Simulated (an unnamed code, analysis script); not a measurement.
# Exchange couplings and Curie–Weiss temperature of MnO from two spin-spiral energies

I want to run a spin simulation of MnO with as few exchange couplings as it can bear. Two computed spin-spiral energies fix two couplings. A third spiral, kept out of the fit, then shows whether two are enough.

## From spirals to couplings

I start from the Heisenberg energy of unit vectors $\mathbf e_i$ on the Mn sites,

$$E=-\sum_{i\ne j}J_{ij}\,\mathbf e_i\cdot\mathbf e_j ,$$

where each pair is counted twice and $J>0$ favours parallel moments. This assumes moments of fixed length, coupled in pairs. That is reasonable for high-spin Mn$^{2+}$, whose half-filled d shell holds its moment firmly when the neighbours turn.

In a spiral of cone angle $\theta$ and wave vector $\mathbf q$,

$$\mathbf e_i\cdot\mathbf e_j=\cos^2\theta+\sin^2\theta\,\cos(\mathbf q\cdot\mathbf R_{ij}).$$

Subtracting the parallel state gives, per Mn atom,

$$\Delta E(\mathbf q)=\sin^2\theta\,[J(0)-J(\mathbf q)]=\sin^2\theta\sum_n J_n f_n(\mathbf q),$$

with $J(\mathbf q)=\sum_j J_{ij}\cos(\mathbf q\cdot\mathbf R_{ij})$ and $f_n(\mathbf q)=\sum_{\text{shell }n}[1-\cos(\mathbf q\cdot\mathbf R)]$.

I cut the sum after the second shell. Real MnO is a wide-gap insulator, and its exchange runs through short Mn–O–Mn paths and direct overlap, so it should die out quickly with distance.

| quantity | symbol | value | unit | origin |
| --- | --- | --- | --- | --- |
| E(q_A) − E(0) per Mn atom | $\Delta E_A$ | −93.50 | meV | computed [1] |
| E(q_B) − E(0) per Mn atom | $\Delta E_B$ | −57.10 | meV | computed [1] |
| cone angle of the spiral | $\theta$ | 90 | degrees | set in the calculation |

[1] Computed: unnamed code, PBE+U (U − J: Mn 2 eV), k mesh 8×8×8, smearing 0.05 eV, self-consistent spin spirals (generalised Bloch theorem), no spin-orbit coupling.

Constants: $k_B$ = 8.6173×10⁻⁵ eV/K.

The starting structure was taken from the Crystallography Open Database, and the measured cell was kept without relaxation. The lattice sums follow from the positions of the Mn neighbours alone:

Lattice sums f_n(q) = Σ over the shell of [1 − cos(q·R)]; q in units of the primitive reciprocal lattice (from the cell):

| point | q | f_1 (12 at 3.14 Å) | f_2 (6 at 4.45 Å) | f_3 (24 at 5.45 Å) |
| --- | --- | --- | --- | --- |
| A | (1/2, 1/4, 1/2) | 14.00 | 6.000 | 24.00 |
| B | (1/4, 1/4, 1/4) | 6.000 | 6.000 | 24.00 |
| C | (1/4, 0, 1/4) | 8.000 | 4.000 | 32.00 |

Both input energies are negative, so the parallel state is unstable towards either spiral. The nearest shell alone could not explain them: it would put them in the ratio 14 to 6, about 2.3, while the computed ratio is about 1.6.

## The two couplings

The spirals are flat, so $\sin^2 90^\circ=1.000$. The determinant of the two linear equations is

$$D=f_1^Af_2^B-f_2^Af_1^B=14.00\times6.000-6.000\times6.000=48.00 .$$

The nearest-shell coupling is

$$J_1=\frac{\Delta E_A f_2^B-\Delta E_B f_2^A}{D\sin^2\theta}=\frac{-561.0+342.6}{48.00}\ \text{meV}=-4.550\ \text{meV},$$

and the second-shell coupling is

$$J_2=\frac{\Delta E_B f_1^A-\Delta E_A f_1^B}{D\sin^2\theta}=\frac{-799.4+561.0}{48.00}\ \text{meV}=-4.967\ \text{meV}.$$

Both are antiferromagnetic and of similar size.

## The third spiral

$$\Delta E_C=1.000\times[(-4.550)\times8.000+(-4.967)\times4.000]\ \text{meV}=-56.27\ \text{meV}.$$

## The Curie–Weiss temperature

In mean field, each moment feels its neighbours through $2J(0)\,\mathbf m$, where $\mathbf m$ is the average of $\mathbf e$. The factor 2 comes from the double counting of pairs. A free classical unit vector responds to a weak field with a factor $1/(3k_BT)$, so the susceptibility varies as $1/(T-\theta_{CW})$ with

$$k_B\theta_{CW}=\tfrac23J(0)=\tfrac23\,(12J_1+6J_2).$$

The bracket is $-54.60-29.80=-84.40$ meV, and therefore

$$\theta_{CW}=\frac{2\times(-84.40)\times10^{-3}\ \text{eV}}{3\times8.6173\times10^{-5}\ \text{eV/K}}=-653\ \text{K}.$$

| quantity | estimate | reference | unit | estimate less reference |
| --- | --- | --- | --- | --- |
| E(q_C) − E(0) per Mn atom | −56.27 | −57.04 (a) | meV | +0.77 (+1.3 %) |

(a) Full calculation, as in [1].

## What the miss says

The prediction lies 0.77 meV above the full calculation, a miss of 1.3 %. The reference is a PBE+U energy of the same kind as the two inputs, so the agreement supports the two-shell Heisenberg form and says nothing about the accuracy of PBE+U.

The third shell is the first suspect. In the table $f_3=4f_2$ at both A and B, so the fit cannot tell the two shells apart: what I called $J_2$ is really $J_2+4J_3$. At C this supplies only $16J_3$ of the $32J_3$ that belong there. The missing $16J_3$ would account for the whole miss if $J_3\approx-0.05$ meV, about one per cent of $J_1$. One energy does not prove this cause, and the full calculation shows two other departures from the model. The Mn moment is about one per cent smaller in the spirals than in the parallel state. The bands of the parallel state also overlap, by roughly 0.3 eV, so the zero of all three energies belongs to a state without a gap. An energy shift common to the three spirals would be absorbed into $J_2$ at A and B, but $J_2$ would then supply only two thirds of it at C. Four-spin terms could contribute as well. A run at a smaller cone angle would test for such departures, because pair couplings between rigid moments require $\Delta E$ to scale strictly as $\sin^2\theta$.

If it is the third shell, the true $J_2$ is about 0.2 meV weaker than my value, and $J_1$ is unchanged. The Curie–Weiss temperature does not move either: the 24 third neighbours add $24J_3$ to $J(0)$, and the corrected $J_2$ takes away $6\times4J_3$.

Two larger doubts about $\theta_{CW}$ remain, and they pull in opposite directions:

- **Classical spins.** For quantum spins $S^2$ becomes $S(S+1)$ in the response, which multiplies $\theta_{CW}$ by $1+1/S$. With $S=5/2$ this is 1.4, giving roughly $-900$ K from the same couplings.
- **The Hubbard term.** $U-J=2$ eV is on the low side for Mn$^{2+}$ in an oxide. Superexchange weakens as the cost of moving an electron between sites rises, so I expect these couplings to be too strong, perhaps by some tens of per cent.

A measured value close to $-653$ K would therefore owe something to cancellation.

For the simulation, two couplings are enough at the level of about one per cent in the spiral energy tested. Their absolute scale is much less certain.

## Where the formula holds

The Curie–Weiss form is the leading high-temperature behaviour and needs $T$ well above $|\theta_{CW}|$. A straight line fitted to the inverse susceptibility at a few hundred kelvin is not yet in that range, and its intercept can depend on the window chosen. On cooling, short-range correlations take over, then antiferromagnetic order with a slight distortion of the cubic cell, and spin waves deep in the ordered phase. Order sets in well below $|\theta_{CW}|$, because the nearest-neighbour couplings on the fcc Mn lattice cannot all be satisfied.

The couplings belong to bulk, undoped MnO near its ambient volume. In very small particles the surface atoms lack neighbours, and the counts 12 and 6 fail. Doping adds carriers or Mn ions of another valence, with exchange of a different kind. Strong compression changes the couplings and can finally collapse the moment, and the rigid-spin model ends there.

Measured cost of this study's runs, whether or not they are used above (unnamed code, PBE+U, spin spiral, MnO, 2 atoms, k-mesh 8×8×8, cutoff 420 eV), all on 1 thread of Arm Neoverse V2, shared host:

| run | runs | wall time |
| --- | --- | --- |
| SCF, from a saved state | 5 | 43 s to 7.5 min each |
| SCF, from a saved state (stopped at its time limit) | 2 | 17 min each |

Each time is that of one step. Some steps read the files of earlier runs, which need not all be listed here.
